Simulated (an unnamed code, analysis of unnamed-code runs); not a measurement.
# Zn_Al in monolayer AlHO2: energy, spin and levels, part 2 of 2

Question: what does Zn_Al cost in monolayer AlHO2, which spin state does it take, and where do its states lie against the vacuum level? Model: a cell of 96 host atoms with 1 Al taken out and 1 Zn put in, with vacuum above and below.

unnamed code; plane-wave PAW DFT, PBEsol; supercells relaxed in a periodic cell with vacuum, the primitive cell and the final single points with the Coulomb interaction cut along the normal.

So far. Step 4 (Band edges against the vacuum level): The band edges were searched for over the zone, on the density of this mesh. The valence top lies 5.71 eV and the conduction bottom 1.36 eV below the vacuum level: a gap of 4.35 eV.

**5. Relaxing the neutral defect**

Level of this step: plane-wave PAW DFT, PBEsol, fully periodic cell with vacuum; relaxation of a defect in a monolayer at fixed charge, a uniform background where charged (unnamed code).

Atoms start from random displacements, so no symmetry is imposed. The relaxation runs in a plain periodic cell, 19 Å high against 37 Å with the cut-off, with 14 Å between the perfect sheet and its image; that is cheaper, but a defect with a dipole feels the field of its images there. The electron count is odd, and the moment is held at 1 μB.

Contents of q0_M1.relax_smeared/input.yaml:

```yaml
crystal:
  lattice:
    - [11.524745, 0.0, 0.0]
    - [0.0, 10.97845577, 0.0]
    - [0.0, 0.0, 19.0]
  atoms:
    - { symbol: Al, position: [0.0, 0.01046097, 0.45561569] }
    - { symbol: Al, position: [0.125, 0.17712764, 0.54438431] }
[... 2 atom lines left out ...]
    - { symbol: O, position: [0.25, 0.17658984, 0.47375236] }
    - { symbol: O, position: [0.25, 0.17691798, 0.60927554] }
[... 3 atom lines left out ...]
    - { symbol: Al, position: [0.125, 0.51046097, 0.54438431] }
    - { symbol: H, position: [0.25, 0.43733121, 0.63833268] }
    - { symbol: H, position: [0.125, 0.60399788, 0.36166732] }
    - { symbol: O, position: [0.25, 0.50992318, 0.47375236] }
    - { symbol: O, position: [0.25, 0.51025131, 0.60927554] }
    - { symbol: O, position: [0.125, 0.34325651, 0.52624764] }
    - { symbol: O, position: [0.125, 0.34358465, 0.39072446] }
[... 2 atom lines left out ...]
    - { symbol: H, position: [0.25, 0.77066454, 0.63833268] }
[... 1 atom line left out ...]
    - { symbol: O, position: [0.25, 0.84325651, 0.47375236] }
    - { symbol: O, position: [0.25, 0.84358465, 0.60927554] }
    - { symbol: O, position: [0.125, 0.67658984, 0.52624764] }
    - { symbol: O, position: [0.125, 0.67691798, 0.39072446] }
[... 1 atom line left out ...]
    - { symbol: Al, position: [0.375, 0.17712764, 0.54438431] }
[... 1 atom line left out ...]
    - { symbol: H, position: [0.375, 0.27066454, 0.36166732] }
    - { symbol: O, position: [0.5, 0.17658984, 0.47375236] }
    - { symbol: O, position: [0.5, 0.17691798, 0.60927554] }
[... 2 atom lines left out ...]
    - { symbol: Al, position: [0.25, 0.3437943, 0.45561569] }
    - { symbol: Zn, position: [0.375, 0.51046097, 0.54438431] }
    - { symbol: H, position: [0.5, 0.43733121, 0.63833268] }
    - { symbol: H, position: [0.375, 0.60399788, 0.36166732] }
    - { symbol: O, position: [0.5, 0.50992318, 0.47375236] }
    - { symbol: O, position: [0.5, 0.51025131, 0.60927554] }
    - { symbol: O, position: [0.375, 0.34325651, 0.52624764] }
    - { symbol: O, position: [0.375, 0.34358465, 0.39072446] }
    - { symbol: Al, position: [0.25, 0.67712764, 0.45561569] }
    - { symbol: Al, position: [0.375, 0.8437943, 0.54438431] }
    - { symbol: H, position: [0.5, 0.77066454, 0.63833268] }
[... 1 atom line left out ...]
    - { symbol: O, position: [0.5, 0.84325651, 0.47375236] }
    - { symbol: O, position: [0.5, 0.84358465, 0.60927554] }
    - { symbol: O, position: [0.375, 0.67658984, 0.52624764] }
    - { symbol: O, position: [0.375, 0.67691798, 0.39072446] }
[... 8 atom lines left out ...]
    - { symbol: Al, position: [0.5, 0.3437943, 0.45561569] }
    - { symbol: Al, position: [0.625, 0.51046097, 0.54438431] }
[... 1 atom line left out ...]
    - { symbol: H, position: [0.625, 0.60399788, 0.36166732] }
    - { symbol: O, position: [0.75, 0.50992318, 0.47375236] }
    - { symbol: O, position: [0.75, 0.51025131, 0.60927554] }
    - { symbol: O, position: [0.625, 0.34325651, 0.52624764] }
    - { symbol: O, position: [0.625, 0.34358465, 0.39072446] }
    - { symbol: Al, position: [0.5, 0.67712764, 0.45561569] }
[... 5 atom lines left out ...]
    - { symbol: O, position: [0.625, 0.67658984, 0.52624764] }
    - { symbol: O, position: [0.625, 0.67691798, 0.39072446] }
[... 12 atom lines left out ...]
    - { symbol: O, position: [1.0, 0.50992318, 0.47375236] }
    - { symbol: O, position: [1.0, 0.51025131, 0.60927554] }
[... 9 atom lines left out ...]
    - { symbol: O, position: [0.875, 0.67691798, 0.39072446] }
basis:
  ecutwfc: 420
  xc_grid: 2
hamiltonian:
  xc: pbesol
kpoints:
  mp_grid: { grid: [1, 1, 1] }
magnetization:
  spin_polarized: true
  initial_magnetization: 1
  spin_locking: { lock_magnetization: hard }
scf:
  occupations: { method: fermi_dirac, width: 0.01 }
  max_iter: 100
output:
  forces: true
relax:
  f_tol: 0.02
  max_steps: 80
  random_displacement: { amplitude: 0.03, seed: 9973 }
```

Run with:

```
$ dft run input.yaml --threads 4 --pin off --max-ram 10362MiB --backend cpu --events-out ev --progress --plain --runs-dir out
```

Numbers of over 12 decimals in the logs are rounded to 6 here.

Output:

```text
[...]
Crystal: 96 atoms, lattice volume = 2403.954 Å³
Basis set: ecut = 420 eV, 47001 PW (Γ), exchange–correlation on 160×150×256 points (8 copies of the dense FFT grid, shifted against one another)
Bands: 293, of which v1, the nominal top of the filled ones, is band 197 counted from 1 (196 counted from 0)
Symmetry: 1 space group operations
k-points: 1
[...]
Starting moments: Σ|m| = 1 μB on 96 of 96 sites
[...]
SCF iter   1: F=—  HF=-42804.132062 eV  |F-HF|=—  |Δ(HF+E_count)|=         —  Δρ=4.99e-2 (↑4.69e-2 ↓4.99e-2)  dr2=2.24e2  dr2_m=1.59e0  M=1.000 μB ∫|m|=1.043 μB  β_m=0.30  ethr=3.10e-3  ⟨swp⟩=7.0  Hψ=2812  notcnv=0  defer=166
[...]
spin=Collinear: Resta preconditioning applied to the charge; magnetization (m = ρ↑ − ρ↓) channel mixes plain (no charge-response kernel on spin).
SCF iter   2: F=—  HF=-42742.731726 eV  |F-HF|=—  |Δ(HF+E_count)|=    6.14e1  Δρ=1.90e-2 (↑1.83e-2 ↓1.90e-2)  dr2=3.42e1  dr2_m=2.14e-1  M=1.000 μB ∫|m|=1.063 μB  β_m=0.37  ethr=3.10e-3  ⟨swp⟩=3.0  Hψ=1390  notcnv=0  defer=180
[...]
SCF iter  18: F=-42732.303704 eV  HF=-42732.303704 eV  |F-HF|=1.22e-7  |Δ(HF+E_count)|=   5.84e-8  Δρ=2.39e-6 (↑8.11e-7 ↓2.39e-6)  dr2=1.78e-7  dr2_m=2.70e-8  M=1.000 μB ∫|m|=1.084 μB  ethr=2.87e-10  ⟨swp⟩=2.0  Hψ=965  notcnv=0
SCF 1 converged in 18 iterations: F = -42732.303704 eV  dr2 = 1.78e-7
[...]
relax step   1: F+E_penalty+E_count = -42732.30370436 eV  Δ(F+E_penalty+E_count) = +0.000e0 eV  max|allowed force component| = 2.755e0 eV/Å  Δτ_max = 0.0000 Å  (18 SCF iters, dr2 threshold 1.00e-5 eV, accepted)
[...]
relax step   2: F+E_penalty+E_count = -42733.29683426 eV  Δ(F+E_penalty+E_count) = -9.931e-1 eV  max|allowed force component| = 1.046e0 eV/Å  Δτ_max = 0.0893 Å  (11 SCF iters, dr2 threshold 1.00e-4 eV, accepted)
relax step   3: F+E_penalty+E_count = -42733.69946632 eV  Δ(F+E_penalty+E_count) = -4.026e-1 eV  max|allowed force component| = 4.941e-1 eV/Å  Δτ_max = 0.1165 Å  (15 SCF iters, dr2 threshold 6.83e-5 eV, accepted)
relax step   4: F+E_penalty+E_count = -42733.77679420 eV  Δ(F+E_penalty+E_count) = -7.733e-2 eV  max|allowed force component| = 1.694e-1 eV/Å  Δτ_max = 0.1017 Å  (14 SCF iters, dr2 threshold 3.52e-5 eV, accepted)
relax step   5: F+E_penalty+E_count = -42733.78196044 eV  Δ(F+E_penalty+E_count) = -5.166e-3 eV  max|allowed force component| = 1.061e-1 eV/Å  Δτ_max = 0.0664 Å  (54 SCF iters, dr2 threshold 3.37e-6 eV, accepted)
relax step   6: F+E_penalty+E_count = -42733.78807524 eV  Δ(F+E_penalty+E_count) = -6.115e-3 eV  max|allowed force component| = 5.873e-2 eV/Å  Δτ_max = 0.0277 Å  (16 SCF iters, dr2 threshold 1.32e-6 eV, accepted)
relax step   7: F+E_penalty+E_count = -42733.78937413 eV  Δ(F+E_penalty+E_count) = -1.299e-3 eV  max|allowed force component| = 5.791e-2 eV/Å  Δτ_max = 0.0419 Å  (18 SCF iters, dr2 threshold 1.06e-6 eV, accepted)
relax step   8: F+E_penalty+E_count = -42733.79054124 eV  Δ(F+E_penalty+E_count) = -1.167e-3 eV  max|allowed force component| = 1.883e-2 eV/Å  Δτ_max = 0.0186 Å  (55 SCF iters, dr2 threshold 1.03e-6 eV, accepted)
[...]
relax step   9: F+E_penalty+E_count = -42733.79054200 eV  Δ(F+E_penalty+E_count) = -7.546e-7 eV  max|allowed force component| = 1.880e-2 eV/Å  Δτ_max = 0.0000 Å  (16 SCF iters, accepted)
SCF converged after 16 iterations
Stability checked in part: among states of this total moment the steps that led to this state did not find it unstable. No probe was made; neither looks for a lower state of another moment (fixed_total_moment; see scf.lower_state_search)
Magnetization: 1.0000 μB (197.0000 up, 196.0000 down)
Absolute magnetization: 1.1030 μB (∫|ρ↑−ρ↓|, with the PAW one-centre terms)
[...]
Per-site moments (μB) at R_I (Å): [(-0.000110811, 0.764624), (-0.000163045, 0.762957), (-1.8984550842818834e-5, 0.401058), [... 93 left out ...]
Free energy (F): -42733.790542 eV
[...]
Internal energy: -42733.777120 eV  (E = F + TS)
E sigma→0 (E₀):  -42733.783831 eV
Entropy (-TS):   -0.013422 eV (-0.140 meV/atom)
Fermi energy:    -2.116672 (↑ -0.085104, ↓ -2.116672) eV
[...]
--- Forces (eV/Å), atoms counted from 1 ---
  atom   1  Al    -0.00269042     0.00234533     0.00059051
  atom   2  Al    -0.00153930    -0.00394522     0.00279453
  [... 8 atoms left out ...]
  atom  11  H     -0.00386146     0.00302134    -0.00278224
  [... 1 atom left out ...]
  atom  13  O     -0.00252170     0.00075969     0.00691504
  atom  14  O      0.00717877    -0.00428094     0.00209182
  [... 19 atoms left out ...]
  atom  34  Zn    -0.00757910     0.00884640     0.00290198
  atom  35  H      0.00445471     0.00977543    -0.00526531
  [... 1 atom left out ...]
  atom  37  O      0.00287138    -0.00061312    -0.00149499
  atom  38  O     -0.00481526    -0.01028736     0.01175403
  atom  39  O      0.00278901    -0.00641498    -0.00332531
  [... 1 atom left out ...]
  atom  41  Al    -0.00223808    -0.00017782    -0.00172610
  [... 5 atoms left out ...]
  atom  47  O      0.00188251     0.00212803     0.00284214
  [... 49 atoms left out ...]
  max |Σ_I F_I| component: 1.39e-4 eV/Å
--- Relaxed structure (9 steps of the walk, 9 accepted, 0 SCFs on fresh bases) ---
  F+E_penalty+E_count = -42733.79054200 eV   max|allowed force component| = 1.880e-2 eV/Å
  atoms:
    - { symbol: Al, position: [-0.000255, 0.010627, 0.454659] }
    - { symbol: Al, position: [0.124680, 0.177020, 0.544169] }
    [... 8 atoms left out ...]
    - { symbol: H, position: [0.234312, 0.434284, 0.642805] }
    [... 1 atom left out ...]
    - { symbol: O, position: [0.241266, 0.509958, 0.472258] }
    - { symbol: O, position: [0.234208, 0.511141, 0.617282] }
    [... 19 atoms left out ...]
    - { symbol: Zn, position: [0.374840, 0.510946, 0.556315] }
    - { symbol: H, position: [0.515268, 0.433353, 0.642245] }
    [... 1 atom left out ...]
    - { symbol: O, position: [0.508720, 0.509963, 0.472091] }
    - { symbol: O, position: [0.515428, 0.510645, 0.617127] }
    - { symbol: O, position: [0.374922, 0.339752, 0.524022] }
    [... 1 atom left out ...]
    - { symbol: Al, position: [0.250395, 0.676156, 0.455610] }
    [... 5 atoms left out ...]
    - { symbol: O, position: [0.374930, 0.680932, 0.524052] }
    [... 49 atoms left out ...]
```

The job ended after 10 min (4 threads of Intel Xeon Platinum 8259CL at 2.50GHz (Skylake/Cascade Lake), shared host; peak memory 3.9 GiB).

In the next tables energies count from the displaced start, and moves from the positions in the input.

Step by step:

```tsv
step	energy less that of the first step (eV)	largest force component (eV/Å)
1	0.0000	2.7545
2	-0.9931	1.0456
3	-1.3958	0.4941
4	-1.4731	0.1694
5	-1.4783	0.1061
6	-1.4844	0.0587
7	-1.4857	0.0579
8	-1.4868	0.0188
9	-1.4868	0.0188
```

The atoms that moved most (Å, from the sites as typed, ahead of the random displacement, the mean shift of all atoms taken out):

```tsv
atom	dx	dy	dz	length
O14	-0.181	0.008	0.155	0.238
O38	0.179	0.002	0.152	0.235
Zn34	-0.001	0.003	0.229	0.229
H11	-0.180	-0.035	0.087	0.203
H35	0.177	-0.046	0.077	0.198
H28	0.000	0.108	-0.077	0.133
O37	0.102	-0.002	-0.029	0.106
O13	-0.100	-0.002	-0.026	0.103
```

The atoms nearest to the centre after the run:

```tsv
atom	distance (Å)
Zn34	0.227
O47	1.911
O39	1.914
O13	2.062
O37	2.064
O38	2.128
O14	2.133
H35	2.605
H11	2.613
```

All neutral relaxations:

```tsv
moment (μB)	filling	outcome	structures computed	largest displacement from the input (Å)	added thickness (Å)	time
1	fixed	not converged	-	-	-	3.5 min
1	smeared	converged	9	0.24	0.16	10 min
```

With the common shift of the atoms taken out, the largest displacement is 0.24 Å, and the sheet with its defect is 0.16 Å thicker than the perfect one.

**6. Energies and states on the vacuum scale**

Single points with the cut-off give energies without the images along the normal, and levels against the vacuum; the images in the plane remain.

The cell differs from the one that the last finished run ended in (c 19.000 → 37.000 Å).

Contents of q0_M1.point.pbesol/input.yaml:

```yaml
crystal:
  lattice:
    - [11.524745, 0.0, 0.0]
    - [0.0, 10.97845577, 0.0]
    - [0.0, 0.0, 37.0]
  atoms:
    - { symbol: Al, position: [-0.00025472, 0.01062694, 0.47671675] }
    - { symbol: Al, position: [0.1246801, 0.17702043, 0.52268126] }
[... 10 atom lines left out ...]
    - { symbol: O, position: [0.24126648, 0.5099583, 0.48575396] }
[... 20 atom lines left out ...]
    - { symbol: Zn, position: [0.3748397, 0.51094641, 0.52891831] }
[... 2 atom lines left out ...]
    - { symbol: O, position: [0.50871992, 0.50996321, 0.4856682] }
    - { symbol: O, position: [0.51542844, 0.51064488, 0.56014607] }
    - { symbol: O, position: [0.37492239, 0.33975241, 0.5123354] }
[... 7 atom lines left out ...]
    - { symbol: O, position: [0.37493006, 0.68093197, 0.51235117] }
[... 48 atom lines left out ...]
    - { symbol: O, position: [0.87496317, 0.67680762, 0.44343385] }
  periodic: [true, true, false]
basis:
  ecutwfc: 420
  xc_grid: 2
hamiltonian:
  xc: pbesol
kpoints:
  mp_grid: { grid: [1, 1, 1] }
magnetization:
  spin_polarized: true
  initial_magnetization: 1
  spin_locking: { lock_magnetization: hard }
scf:
  occupations: { method: fermi_dirac, width: 0.01 }
  max_iter: 100
output:
  forces: true
  eigenvalues: true
  eigenstates: { localisation: true }
  populations: true
checkpoint:
  write: "../q0_M1.point.pbesol.run"
  compress: false
  write_wavefunctions: false
  write_every: 100000
```

Output:

```text
[...]
Crystal: 96 atoms, lattice volume = 4681.384 Å³
Basis set: ecut = 420 eV, 91561 PW (Γ), exchange–correlation on 160×150×500 points (8 copies of the dense FFT grid, shifted against one another)
Bands: 293, of which v1, the nominal top of the filled ones, is band 197 counted from 1 (196 counted from 0)
Symmetry: 1 space group operations
[...]
k-points: 1
[...]
Starting moments: Σ|m| = 1 μB on 96 of 96 sites
[...]
SCF iter   1: F=—  HF=-42805.870669 eV  |F-HF|=—  |Δ(HF+E_count)|=         —  Δρ=3.63e-2 (↑3.35e-2 ↓3.63e-2)  dr2=2.29e2  dr2_m=1.85e0  M=1.000 μB ∫|m|=1.046 μB  β_m=0.30  ethr=3.10e-3  ⟨swp⟩=10.0  Hψ=3834  notcnv=0  defer=124
[...]
SCF iter  23: F=-42733.791653 eV  HF=-42733.791653 eV  |F-HF|=2.54e-9  |Δ(HF+E_count)|=  8.08e-10  Δρ=1.38e-7 (↑4.73e-8 ↓1.38e-7)  dr2=7.90e-10  dr2_m=2.88e-10  M=1.000 μB ∫|m|=1.102 μB  ethr=1.22e-12  ⟨swp⟩=3.5  Hψ=1406  notcnv=0
SCF 1 converged in 23 iterations: F = -42733.791653 eV  dr2 = 7.90e-10
[...]
SCF converged after 23 iterations
[...]
Magnetization: 1.0000 μB (197.0000 up, 196.0000 down)
Absolute magnetization: 1.1036 μB (∫|ρ↑−ρ↓|, with the PAW one-centre terms)
[...]
Per-site moments (μB) at R_I (Å): [(-0.000110802, 0.764624), (-0.000163059, 0.762957), (-1.9036379936042702e-5, 0.401058), [... 93 left out ...]
Free energy (F): -42733.791653 eV
[...]
Internal energy: -42733.778231 eV  (E = F + TS)
E sigma→0 (E₀):  -42733.784942 eV
Entropy (-TS):   -0.013422 eV (-0.140 meV/atom)
Fermi energy:    -5.609563 (↑ -3.576532, ↓ -5.609563) eV
[...]
--- Forces (eV/Å), atoms counted from 1 ---
  atom   1  Al    -0.00273206     0.00235384     0.00370474
  atom   2  Al    -0.00160899    -0.00400870     0.00586893
  [... 8 atoms left out ...]
  atom  11  H     -0.00381585     0.00314163    -0.00207847
  [... 1 atom left out ...]
  atom  13  O     -0.00208063     0.00070461     0.00557096
  atom  14  O      0.00751602    -0.00440588     0.00004433
  [... 19 atoms left out ...]
  atom  34  Zn    -0.00760059     0.00876556     0.00486617
  atom  35  H      0.00440115     0.00985091    -0.00454523
  [... 1 atom left out ...]
  atom  37  O      0.00249859    -0.00066614    -0.00285781
  atom  38  O     -0.00518399    -0.01035739     0.00968945
  atom  39  O      0.00278694    -0.00641494    -0.00477780
  [... 7 atoms left out ...]
  atom  47  O      0.00188608     0.00201840     0.00133455
  [... 17 atoms left out ...]
  atom  65  Al    -0.00134345     0.00303769     0.00519318
  [... 31 atoms left out ...]
  max |Σ_I F_I| component: 1.39e-4 eV/Å
--- Band table (eV) ---
[...]
° read free of the cell's end (the report's vacuum.weakly_bound_levels)
  °? not known for the slab's own: over its row's bound_up_to_ev there, or no deeper under its free states than its continued_xc_part_ev in size
--- Löwdin populations: 96 sites ---
  site symbol       q [e]    m [muB]
     0     Al      1.7199    -0.0009
     1     Al      1.7208    -0.0011
  [... 8 atoms left out ...]
    10      H      0.5963    -0.0007
  [... 1 atom left out ...]
    12      O      6.7968     0.1628
    13      O      6.8198     0.0351
  [... 19 atoms left out ...]
    33     Zn     10.4015     0.0780
    34      H      0.5964    -0.0007
  [... 1 atom left out ...]
    36      O      6.8005     0.1549
    37      O      6.8182     0.0383
    38      O      6.8515     0.1065
  [... 7 atoms left out ...]
    46      O      6.8591     0.0975
  [... 17 atoms left out ...]
    64     Al      1.7411    -0.0047
  [... 31 atoms left out ...]
  spilling = 0.009092 (of n_electrons = 393.000000)
```

It took 3.5 min on 4 threads; peak memory 7.2 GiB; 13 min of CPU time.

With the cut-off the largest force on the relaxed structure is 0.021 eV/Å, so the structure stays at rest.

From eigenstates.tsv, first k-point; energies on the run's zero. The participation number counts the atoms that a state is spread over, of 96; bands count from 0.

```tsv
spin	band	energy (eV)	occupation	participation	largest share on	share
down	191	-6.462	1.00	31.2	O48	0.07
down	192	-6.416	1.00	19.3	O47	0.10
down	193	-6.380	1.00	17.0	O14	0.12
down	194	-5.869	1.00	18.5	Zn34	0.10
down	195	-5.614	0.60	9.4	O39	0.17
down	196	-5.605	0.40	14.2	O13	0.18
down	197	-1.385	0.00	49.0	H28	0.03
down	198	-0.929	0.00	39.0	H28	0.04
down	199	-0.130	0.00	30.3	H28	0.07
down	200	-0.118	0.00	32.6	H68	0.06
down	201	-0.035	0.00	32.1	H92	0.07
up	191	-6.507	1.00	34.6	O63	0.07
up	192	-6.477	1.00	28.1	O38	0.08
up	193	-6.475	1.00	21.8	O15	0.07
up	194	-6.022	1.00	9.4	Zn34	0.15
up	195	-5.843	1.00	10.1	O39	0.17
up	196	-5.765	1.00	26.9	O37	0.07
up	197	-1.388	0.00	49.1	H28	0.03
up	198	-0.932	0.00	39.0	H28	0.04
up	199	-0.133	0.00	30.6	H28	0.07
up	200	-0.122	0.00	32.6	H68	0.06
up	201	-0.038	0.00	32.5	H92	0.06
```

Löwdin populations of the atoms near the centre, and their excess over far atoms of the same element, which can also hold differences between inequivalent host sites (the log counts sites from 0):

```tsv
atom	distance from the centre (Å)	electrons	excess
Zn34	0.23	10.402	-
O47	1.91	6.859	0.091
O39	1.91	6.851	0.083
O13	2.06	6.797	0.029
O37	2.06	6.800	0.032
O38	2.13	6.818	0.050
O14	2.13	6.820	0.052
H35	2.61	0.596	0.004
```

The largest moments in the atoms' spheres: O13 0.13, O37 0.13, Zn34 0.10, O39 0.09, O47 0.08, O85 0.03 μB.

Formation energy from total energies, with Al (fcc) and Zn (hcp) as references:

```tsv
total moment (μB)	formation energy (eV)
1	6.16
```

**7. What came out**

| Property | Result |
| --- | --- |
| valence top of the perfect sheet below vacuum | 5.71 eV |
| gap of the perfect sheet (PBEsol) | 4.35 eV |
| largest displacement, common shift taken out | 0.24 Å |
| atoms nearest to the centre | Zn 0.23, O 1.91, O 1.91, O 2.06, O 2.06, O 2.13, O 2.13 Å |
| formation energy, elements as references (PBEsol) | 6.16 eV |
| moment of the lowest state among those obtained | 1 μB |

What this shows: Under PBEsol the neutral defect costs 6.16 eV against the perfect sheet and the elements' reference phases, with the moment held at 1 μB, the only one obtained. Limits: the images lie 11.0 Å apart in the plane; semilocal functionals make the gap too small and spread bound carriers; Kohn–Sham levels are not transition levels, and excitons, strong in sheets, are left out; a free-standing sheet, no substrate.

[Logs are printed without paths, hosts, clocks, repeated set-up lines and the standing remarks that a program may print on its own settings, such as how far it seeks lower states.]

[Hosts, paths, dates, database ids (printed as entryN), source tags and the programs' standing remarks are cut or masked in the printed files.]

[Maps of the electrostatic potential energy from the unnamed code leave out the sawtooth potential of an applied field or a dipole correction, so their vacuum need not be flat.]
